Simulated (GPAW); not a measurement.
Two runs on NaF (Villiaumite).

The database entry behind the starting cell differs from later determinations by our own check (0.1 to 0.3 % short, probably kX units), so it need not match the best structure at ambient conditions.

Symmetry: Fm-3m, No. 225, cubic system. The conventional cell has a = 4.620 Å, b = 4.620 Å, c = 4.620 Å, α = 90.00°, β = 90.00°, γ = 90.00°. Nearest to Na lie 6 F at 2.31 Å. F has 6 Na at 2.31 Å nearest. Farther neighbours and most contacts between anions are not listed.

```cif
data_structure
_symmetry_space_group_name_H-M 'P 1'
_symmetry_Int_Tables_number 1
_cell_length_a 3.2668
_cell_length_b 3.2668
_cell_length_c 3.2668
_cell_angle_alpha 60.000
_cell_angle_beta 60.000
_cell_angle_gamma 60.000
_cell_volume 24.65
loop_
_atom_site_label
_atom_site_type_symbol
_atom_site_fract_x
_atom_site_fract_y
_atom_site_fract_z
_atom_site_occupancy
Na1 Na 0.00000 0.00000 0.00000 1
F2 F 0.50000 0.50000 0.50000 1
```

The cell and positions come from the Crystallography Open Database and are kept as given unless a step says otherwise.

The first (GPAW, G0W0 on PBE, PAW, 6×6×6 mesh, 170 bands, screening to 210 eV, Godby-Needs plasmon pole) moved the gap on the mesh from 6.38 eV to 10.59 eV.

**Question.** What gap does the second give (GPAW, one-shot HSE06 on PBE, PAW, 6×6×6 mesh, static)?

8.58 eV, that is −2.02 eV from the first. A hybrid holds a fixed share of exchange, and no screening is computed.

Measured cost of this study's runs, whether or not they are used above (GPAW, NaF, 2 atoms, cutoff 600 eV), all on 4 MPI ranks of Intel Xeon Platinum 8259CL at 2.50GHz (Skylake/Cascade Lake), shared host:

| run | level | k-mesh | bands | screening cutoff | frequencies | wall time |
| --- | --- | --- | --- | --- | --- | --- |
| SCF | PBE | 8×8×8 | – | – | – | 7 s |
| states at fixed density | PBE | 6×6×6 | 376 | – | – | 8.5 s |
| G0W0 | PBE | 6×6×6 | 170 | 210 eV | plasmon pole | 2 min |
| hybrid levels | HSE06 on PBE | 6×6×6 | – | – | – | 5.4 s |

Each time is that of one step. Some steps read the files of earlier runs, which need not all be listed here.

[Paths, hosts, dates, memory and timing lines, banners, echoed tables and standing remarks are left out of the program output.]

[Logs are printed without paths, hosts, clocks, repeated set-up lines and the standing remarks that a program may print on its own settings, such as how far it seeks lower states.]

[Runs of the session that timed out or met a known fault of the program may be left out.]

[Hosts, paths, dates, database ids (printed as entryN), source tags and the programs' standing remarks are cut or masked in the printed files.]
